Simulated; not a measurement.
# AlN (F-43m): Pb_Al, q = 0, part 2 of 2

One charge state (0) of a substitutional impurity in AlN (F-43m), run in a cell of 54 host atoms with 1 Al taken out and 1 Pb put in.

Plane-wave PAW DFT, r2SCAN; relaxation and single points of a defect supercell.

So far: Set-up; Relaxation, r2SCAN.

### 3. Levels and charges at this geometry

Level of this step: plane-wave PAW DFT, r2SCAN; single point of a neutral defect supercell on the structure relaxed with r2SCAN; PAW set soft_1.

Defect states can disperse in a cell of this size, so the energy is taken again at a 2×2×2 shifted mesh, on the relaxed structure. This run also reports how far each state near the gap is spread, and the spin density at the nuclei.

The sampling is now a 2×2×2 shifted mesh.

Input file q0_M1.point/input.yaml:

```yaml
crystal:
  checkpoint: "../q0_M1.relax.run"
  host: checkpoint
basis:
  ecutwfc: 500
  xc_grid: 2
hamiltonian:
  xc: r2scan
  pseudopotentials: { kind: paw, paw: { folder: soft_1 } }
kpoints:
  mp_grid: { grid: [2, 2, 2], shift: [0.5, 0.5, 0.5] }
magnetization:
  spin_polarized: true
  initial_magnetization: 1
  spin_locking: { lock_magnetization: hard }
scf:
  occupations: { method: fermi_dirac, width: 0.01 }
  max_iter: 100
output:
  forces: true
  eigenvalues: true
  charged_corrections:
    epsilon: 4.64
    static_epsilon: 8.51
    defect_position: [0.333333, 0.666667, 0.666667]
  eigenstates: { localisation: true }
  populations: true
  efg: {}
  band_densities: [{ bands: [v1, v1] }, { bands: [c1, c1] }]
  write_density: true
  write_potential: true
  volumetric_format: npy
  elf: true
checkpoint:
  read: "../q0_M1.relax.run"
  write: "../q0_M1.point.run"
  compress: false
  write_wavefunctions: false
  write_every: 100000
```

Run with:

```sh
dft run input.yaml --threads 4 --pin off --max-ram 7536MiB --backend cpu --events-out ev --progress --plain --runs-dir out
```

Numbers of over 12 decimals in the logs are rounded to 6 here.

Output:

```text
[...]
crystal.checkpoint: the structure is that of <dir>, a `relax` run, at its step 6: its result, under r2scan at a charge of 0 e; 54 atoms read, 0 with a starting moment; crystal.structure_sha256 for this input is
Pb: output.efg is read without spin–orbit coupling, which moves field gradients at and beside such atoms by some per cent and up to a factor of two; PAW files take it under magnetization.noncollinear and magnetization.spin_orbit
[...]
Crystal: 54 atoms, lattice volume = 563.102 Å³
Basis set: ecut = 500 eV, 14331 PW (Γ), exchange–correlation on 144×144×144 points (8 copies of the dense FFT grid, shifted against one another)
Bands: 168, of which v1, the nominal top of the filled ones, is band 114 counted from 1 (113 counted from 0)
Symmetry: 1 space group operations
[...]
k-points: 4 of 8 (time reversal used)
[...]
Stability of the state it starts from, as read at its close in the collinear treatment: not read, because the mixer in use, unlike msr1, does not test its closes by its own steps (another_mixer); its run was given moments
Starting moments: Σ|m| = 1 μB on 54 of 54 sites; this step starts from the density that it was given
[...]
SCF iter  10: F=-36442.757062 eV  HF=-36442.757062 eV  |F-HF|=3.20e-10  |Δ(HF+E_count)|=   7.88e-9  Δρ=1.07e-6 (↑1.04e-6 ↓1.07e-6)  dr2=1.99e-8  dr2_τ=1.77e-10  dr2_m=2.81e-10  M=1.000 μB ∫|m|=1.242 μB  ethr=3.00e-11  ⟨swp⟩=7.9  Hψ=6802  notcnv=0
SCF 1 converged in 10 iterations: F = -36442.757062 eV  dr2 = 1.99e-8
[...]
this state was not tested for a lower state beside it, because the mixer in use, unlike msr1, does not test its closes by its own steps (another_mixer; see scf.mixing.algorithm and scf.lower_state_search)
SCF converged after 10 iterations
Magnetization: 1.0000 μB (114.0000 up, 113.0000 down)
Absolute magnetization: 1.1863 μB (∫|ρ↑−ρ↓|, with the PAW one-centre terms)
[...]
Per-site moments (μB) at R_I (Å): [(2.78260064039339e-5, 0.780079), (0.000203671, 0.780262), (3.0176230299940665e-5, 0.780285), [... 51 left out ...]
Free energy (F): -36442.757062 eV
[...]
Internal energy: -36442.757062 eV  (E = F + TS)
E sigma→0 (E₀):  -36442.757062 eV
Fermi energy:    10.799156 (↑ 10.982279, ↓ 9.213881) eV
[...]
--- Forces (eV/Å), atoms counted from 1 ---
  atom   1  Al     0.01895472     0.04911299     0.04754423
  atom   2  N     -0.03605391    -0.03575661    -0.03769767
  [... 15 atoms left out ...]
  atom  18  N      0.05617414    -0.08116069    -0.08181482
  [... 2 atoms left out ...]
  atom  21  Al     0.09001259     0.05383298     0.01682209
  [... 8 atoms left out ...]
  atom  30  N     -0.07901505     0.05904609    -0.07972569
  [... 2 atoms left out ...]
  atom  33  Al     0.02132331     0.02375530     0.03863136
  atom  34  N     -0.08148796    -0.07887431     0.05695649
  atom  35  Pb     0.00682716     0.00402806     0.00487428
  atom  36  N     -0.00309398     0.00149771    -0.00041258
  [... 10 atoms left out ...]
  atom  47  Al     0.05675936     0.01760368     0.08879994
  [... 3 atoms left out ...]
  atom  51  Al     0.05236159     0.08784085     0.01656963
  [... 1 atom left out ...]
  atom  53  Al     0.04151745     0.01079184     0.01119194
  [... 1 atom left out ...]
  max |Σ_I F_I| component: 2.63e-2 eV/Å
--- PAW observables at the nuclei: V_zz in 10²¹ V/m², potentials from the cell's mean, atoms counted from 1 ---
  [... 34 lines on atoms farther from the defect left out ...]
  atom  18  N  V_zz =    +1.867480   η = 0.0096   by run symmetry: allowed
            electrostatic potential = -517.517291 V   contact ρ = 1412.567885 e/Å³   contact ρ_s (e/Å³): all electrons +1.034448, valence +1.226887
  [... 4 lines on atoms farther from the defect left out ...]
  atom  21  Al V_zz =    -0.870803   η = 0.7054   by run symmetry: allowed
[...]
atom  30  N  V_zz =    +1.863881   η = 0.0091   by run symmetry: allowed
[...]
atom  33  Al V_zz =    -0.882938   η = 0.3835   by run symmetry: allowed
[...]
atom  34  N  V_zz =    +1.864092   η = 0.0105   by run symmetry: allowed
[...]
atom  35  Pb V_zz =    -0.156638   η = 0.1393   by run symmetry: allowed
[...]
atom  36  N  V_zz =    +1.864861   η = 0.0014   by run symmetry: allowed
[...]
atom  47  Al V_zz =    -0.873423   η = 0.7002   by run symmetry: allowed
[...]
atom  51  Al V_zz =    -0.871755   η = 0.6964   by run symmetry: allowed
[...]
atom  53  Al V_zz =    -0.926498   η = 0.3488   by run symmetry: allowed
[...]
--- Band table (eV; the first three rows and the last of 8) ---
[...]
[... further k-points left out ...]
--- Löwdin populations: 54 sites ---
  site symbol       q [e]    m [muB]
     0     Al      1.8881     0.0003
     1      N      6.0448     0.0004
  [... 15 atoms left out ...]
    17      N      6.0063     0.1891
  [... 2 atoms left out ...]
    20     Al      1.8910    -0.0006
  [... 8 atoms left out ...]
    29      N      6.0064     0.1896
  [... 2 atoms left out ...]
    32     Al      1.8909    -0.0011
    33      N      6.0064     0.1895
    34     Pb     12.9437     0.1691
    35      N      6.0045     0.2105
  [... 10 atoms left out ...]
    46     Al      1.8910    -0.0006
  [... 3 atoms left out ...]
    50     Al      1.8910    -0.0006
  [... 1 atom left out ...]
    52     Al      1.8918    -0.0015
  [... 1 atom left out ...]
  spilling = 0.007905 (of n_electrons = 227.000000)
--- Band densities, each state counted as filled ---
  window                                       electrons  max residual (eV)  cut levels
  bands: [v1, v1]                    1.000000 + 1.000000             4.5e-4           0
  bands: [c1, c1]                    1.000000 + 1.000000             9.9e-5           0
```

Wall time 2.1 min (4 threads of Arm Neoverse V1, shared host); peak memory 3.1 GiB.

Reading the cycles: dr2 is the Hartree energy of the density residual (eV), the measure of convergence; HF is the Harris–Foulkes estimate of the energy, which meets the free energy F at convergence.

Under r2SCAN at a 2×2×2 shifted mesh the largest force component on this structure is 0.09 eV/Å.

From eigenstates.tsv, first k-point; energies on the run's zero. The participation number counts the atoms that a state is spread over, of 54; bands count from 0.

| spin | band | energy (eV) | occupation | participation | largest share on | share |
| --- | --- | --- | --- | --- | --- | --- |
| down | 107 | 6.819 | 1.00 | 27.7 | N32 | 0.07 |
| down | 108 | 6.948 | 1.00 | 27.0 | N38 | 0.06 |
| down | 109 | 6.948 | 1.00 | 26.9 | N38 | 0.06 |
| down | 110 | 6.965 | 1.00 | 8.8 | N36 | 0.28 |
| down | 111 | 7.373 | 1.00 | 9.6 | N18 | 0.23 |
| down | 112 | 7.373 | 1.00 | 9.6 | N30 | 0.22 |
| down | 113 | 11.048 | 0.00 | 8.1 | Pb35 | 0.21 |
| down | 114 | 12.177 | 0.00 | 49.3 | Pb35 | 0.04 |
| down | 115 | 12.265 | 0.00 | 48.9 | Pb35 | 0.04 |
| down | 116 | 12.266 | 0.00 | 48.9 | Pb35 | 0.04 |
| down | 117 | 12.608 | 0.00 | 47.2 | Pb35 | 0.06 |
| up | 108 | 6.788 | 1.00 | 27.7 | N32 | 0.08 |
| up | 109 | 6.902 | 1.00 | 27.2 | N10 | 0.06 |
| up | 110 | 6.902 | 1.00 | 27.2 | N10 | 0.06 |
| up | 111 | 7.157 | 1.00 | 16.3 | N30 | 0.14 |
| up | 112 | 7.158 | 1.00 | 16.3 | N18 | 0.12 |
| up | 113 | 10.258 | 1.00 | 7.2 | Pb35 | 0.23 |
| up | 114 | 12.109 | 0.00 | 44.3 | Pb35 | 0.07 |
| up | 115 | 12.213 | 0.00 | 45.5 | Pb35 | 0.06 |
| up | 116 | 12.213 | 0.00 | 45.5 | Pb35 | 0.06 |
| up | 117 | 12.528 | 0.00 | 49.5 | Pb35 | 0.05 |
| up | 118 | 12.881 | 0.00 | 36.5 | Pb35 | 0.09 |

Under r2SCAN at the first k-point of a 2×2×2 shifted mesh, the highest filled state is spin up, spread over 7 of 54 atoms, and the lowest empty one, 0.79 eV above it, is spin down, spread over 8 of 54 atoms.

Löwdin populations of the atoms near the centre, and their excess over far atoms of the same element, which can also hold differences between inequivalent host sites (the log counts sites from 0):

| atom | distance from the centre (Å) | electrons | excess |
| --- | --- | --- | --- |
| Pb35 | 0.02 | 12.944 | - |
| N34 | 2.17 | 6.006 | -0.046 |
| N30 | 2.18 | 6.006 | -0.046 |
| N18 | 2.19 | 6.006 | -0.046 |
| N36 | 2.21 | 6.004 | -0.048 |
| Al51 | 3.13 | 1.891 | 0.006 |
| Al47 | 3.13 | 1.891 | 0.006 |
| Al21 | 3.14 | 1.891 | 0.006 |

The largest moments in the atoms' spheres: N36 0.17, N30 0.15, N34 0.15, N18 0.15, Pb35 0.09, N24 0.01 μB.

Contact couplings A = (2/3) μ0 ge μB gN μN ρs / (2S h), for each element's most abundant magnetic isotope:

| atom | isotope | distance from the centre (Å) | contact spin density (e/Å³) | A (MHz) |
| --- | --- | --- | --- | --- |
| Pb35 | 207Pb | 0.02 | 186 | 26179.1 |
| N36 | 14N | 2.21 | 1.06 | 50.9 |
| N34 | 14N | 2.17 | 1.04 | 49.6 |
| N30 | 14N | 2.18 | 1.04 | 49.6 |
| N18 | 14N | 2.19 | 1.03 | 49.5 |
| Al53 | 27Al | 3.14 | -0.0366 | -6.3 |
| Al23 | 27Al | 3.14 | -0.0365 | -6.3 |
| Al31 | 27Al | 3.15 | -0.0365 | -6.3 |
| Al29 | 27Al | 3.14 | -0.0317 | -5.5 |
| Al33 | 27Al | 3.14 | -0.0317 | -5.5 |

Spin density in the ac plane at fractional y = 0.667, through the centre, with atoms of Al and Pb within 0.45 Å of it.

Values in units of 1e-2 e/Å³, 13 rows by 16 columns, each cell a mean:
```
-0.1 -0.1  0.0  0.1 -0.1 -0.1 -0.1  0.1  0.1  0.0  0.0  0.0  0.0  0.0  0.1  0.1
-0.2  0.1 -0.2  0.6  0.5 -0.3  0.1  0.0  0.2  0.1  0.0  0.0  0.0  0.0  0.2  0.2
-0.1  2.5  0.8  1.1  4.3  1.4  1.1  2.2  0.1  0.1  0.0  0.1  0.1  0.1  0.1  0.2
-0.2  0.6  0.5  0.6  0.4 -3.0  0.7  0.7  0.3 -0.2  0.0  0.1  0.1  0.1  0.1  0.0
 0.0 -0.1 -0.3  1.1  2.6 -8.4 -0.4  3.1  0.1 -0.2  0.0  0.0  0.0  0.0  0.0  0.0
 0.0  0.0  0.0  0.4  2.0  2.2  1.7  2.7  1.1  0.2  0.0  0.0  0.0  0.0  0.0  0.0
 0.0  0.0  0.0  0.0  0.0 -0.3  0.4  0.6 -0.1  0.0  0.0  0.0  0.0  0.0  0.0  0.0
 0.0  0.0  0.0  0.0  0.0 -0.2  0.8  2.2  0.4 -0.2  0.0  0.0  0.0  0.0  0.0  0.0
 0.0  0.0  0.0  0.0  0.0  0.0 -0.1 -0.1  0.0 -0.1  0.0  0.0  0.0  0.0  0.0  0.0
 0.0  0.0  0.0  0.0  0.0  0.0  0.0  0.1  0.2  0.2  0.1  0.0  0.0  0.0  0.0  0.0
 0.0  0.0  0.0  0.0  0.0  0.0  0.1  0.1  0.0  0.0  0.0  0.1  0.1  0.0  0.0  0.0
 0.0  0.0  0.0  0.0  0.0  0.0  0.1  0.1  0.0  0.0  0.0  0.0  0.1  0.1  0.0  0.0
 0.0  0.0  0.0  0.0  0.0  0.0  0.1  0.1  0.0  0.0  0.0  0.0  0.0  0.1  0.1  0.0
```
Columns run along a (9.3 Å), rows up along c (9.3 Å). Atoms in or near the plane, at fractional coordinates: Al at (0.99, 0.01), Al at (0.00, 0.33), Al at (0.99, 0.67), Al at (0.33, 0.01), Al at (0.33, 0.33), Pb at (0.33, 0.67), Al at (0.67, 0.00), Al at (0.67, 0.33), Al at (0.67, 0.67).

Electrostatic potential energy in the ac plane at fractional y = 0.667, through the centre, with atoms of Al and Pb within 0.45 Å of it. With pseudopotentials it is smooth inside the atoms' cores, unlike the true potential.

Ten even steps from '0' (-22 eV) to '9' (18 eV), each cell a mean:
```
86467764685467754884577646
44467876444467875444578764
65677777765678887655678887
77777777777778877776778788
76677654577667766775477767
56677510026767644455456544
54677400001677646655666457
95577600000267647984677559
96467740000057754785477646
44467763000057775444477764
55577877532367777655677777
77678777776677777776777777
76457766777777766775467666
56546644467667644565456544
54666645645667645645666446
95477746984577647974677549
96467754795478755885477646
44457775454467875454477764
65567777655577887655677777
77677777776678777776777777
76457766676467766775477666
56546643456446644465456434
54667646754667546645666457
95577746995577648974677559
```
Columns run along a (9.3 Å; values clipped at the 3rd and 97th percentile), rows up along c (9.3 Å). Atoms in or near the plane, at fractional coordinates: Al at (0.99, 0.01), Al at (0.00, 0.33), Al at (0.99, 0.67), Al at (0.33, 0.01), Al at (0.33, 0.33), Pb at (0.33, 0.67), Al at (0.67, 0.00), Al at (0.67, 0.33), Al at (0.67, 0.67).

ELF in the ac plane at fractional y = 0.667, through the centre, with atoms of Al and Pb within 0.45 Å of it. It is the smooth field of the valence electrons, not physical close to the nuclei.

Values, 13 rows by 16 columns, each cell a mean:
```
0.16 0.16 0.27 0.27 0.13 0.11 0.18 0.24 0.25 0.17 0.10 0.13 0.19 0.26 0.19 0.13
0.76 0.68 0.29 0.14 0.16 0.42 0.74 0.69 0.34 0.12 0.47 0.75 0.69 0.34 0.11 0.47
0.78 0.78 0.52 0.29 0.40 0.32 0.54 0.76 0.75 0.34 0.38 0.78 0.79 0.76 0.36 0.37
0.39 0.72 0.51 0.29 0.22 0.17 0.29 0.46 0.70 0.45 0.07 0.48 0.78 0.80 0.60 0.05
0.05 0.18 0.26 0.26 0.32 0.06 0.20 0.36 0.28 0.20 0.05 0.05 0.30 0.49 0.39 0.05
0.57 0.57 0.31 0.12 0.27 0.31 0.30 0.35 0.19 0.11 0.40 0.59 0.50 0.22 0.10 0.28
0.75 0.81 0.74 0.42 0.14 0.34 0.48 0.47 0.33 0.15 0.50 0.79 0.80 0.68 0.27 0.33
0.55 0.80 0.80 0.76 0.19 0.31 0.75 0.78 0.76 0.35 0.20 0.70 0.80 0.81 0.61 0.10
0.08 0.41 0.63 0.63 0.15 0.07 0.31 0.68 0.72 0.44 0.05 0.14 0.52 0.65 0.52 0.05
0.32 0.32 0.22 0.15 0.15 0.26 0.30 0.25 0.23 0.17 0.19 0.30 0.28 0.19 0.14 0.18
0.75 0.81 0.65 0.27 0.22 0.66 0.81 0.72 0.37 0.12 0.48 0.79 0.79 0.55 0.17 0.35
0.68 0.80 0.80 0.70 0.18 0.50 0.80 0.79 0.77 0.33 0.32 0.77 0.79 0.80 0.52 0.17
0.18 0.64 0.75 0.73 0.17 0.10 0.44 0.73 0.75 0.39 0.06 0.31 0.71 0.76 0.57 0.04
```
Columns run along a (9.3 Å), rows up along c (9.3 Å). Atoms in or near the plane, at fractional coordinates: Al at (0.99, 0.01), Al at (0.00, 0.33), Al at (0.99, 0.67), Al at (0.33, 0.01), Al at (0.33, 0.33), Pb at (0.33, 0.67), Al at (0.67, 0.00), Al at (0.67, 0.33), Al at (0.67, 0.67).

From the caveats of place-levels on the r2SCAN run of this state at a 2×2×2 shifted mesh, each cut to its opening words:

- charge 0 (1 μB): its alignment with the host at atomic sites is doubtful: the mean over the far sites moves by +0.2353 eV from their farther parts to their nearer, more than [...]
- charge 0 (1 μB): flagged: stability check not made

### 4. Summary of results

```json
{
  "charge": "0",
  "total moment": "1.00 μB, locked in the input",
  "energy gained in the first finished relaxation of this state as set up": "5.74 eV, from the randomly displaced start",
  "largest displacement from the ideal sites": "0.32 Å",
  "neighbours of Pb35": "N 2.19, N 2.19, N 2.19, N 2.20, Al 3.13, Al 3.13, Al 3.13, Al 3.14, Al 3.14, Al 3.14, Al 3.14, Al 3.14, Al 3.14, Al 3.15 Å",
  "move of Pb35 off its site": "0.02 Å",
  "highest filled state at the first k-point": "spin up, spread over 7 of 54 atoms",
  "lowest empty state at the first k-point": "0.79 eV above it, spin down, spread over 8 of 54 atoms",
  "largest moment in an atom's sphere": "0.17 μB on N36; 3 others come within a tenth of that",
  "largest contact hyperfine coupling": "26179 MHz (207Pb, Pb35)"
}
```

In words: At charge 0 the cell relaxes by 5.74 eV from its start (a figure that depends in part on that start) in its first finished relaxation; after the last one (r2SCAN) atoms stand up to 0.32 Å from the ideal sites; at the first k-point the highest filled state is spread over 7 of 54 atoms and the lowest empty one lies 0.79 eV above it. place-levels (r2SCAN) holds charge 0 at 1 μB, and puts (+1/0) at 3.23 eV and (0/−1) at 4.09 eV above the valence top, with a gap of 3.92 eV. The energy fell by 5.744 eV from the randomly displaced start; against the sites as typed, N36 ends farthest off, by 0.32 Å, once the mean shift is taken out. What this leaves open: r2SCAN makes the gap too small and tends to spread out bound carriers; spin–orbit coupling, which can matter with heavy atoms, is left out.

[Logs are printed without paths, hosts, clocks, repeated set-up lines and the standing remarks that a program may print on its own settings, such as how far it seeks lower states.]

[Hosts, paths, dates, database ids (printed as entryN), source tags and the programs' standing remarks are cut or masked in the printed files.]

[A defect's name tells the site on which it was built; relaxed atoms can leave that site.]

[For some hosts the program warned that the k-mesh of the response run may be too coarse for force constants and the static dielectric constant; such warnings are not shown here.]
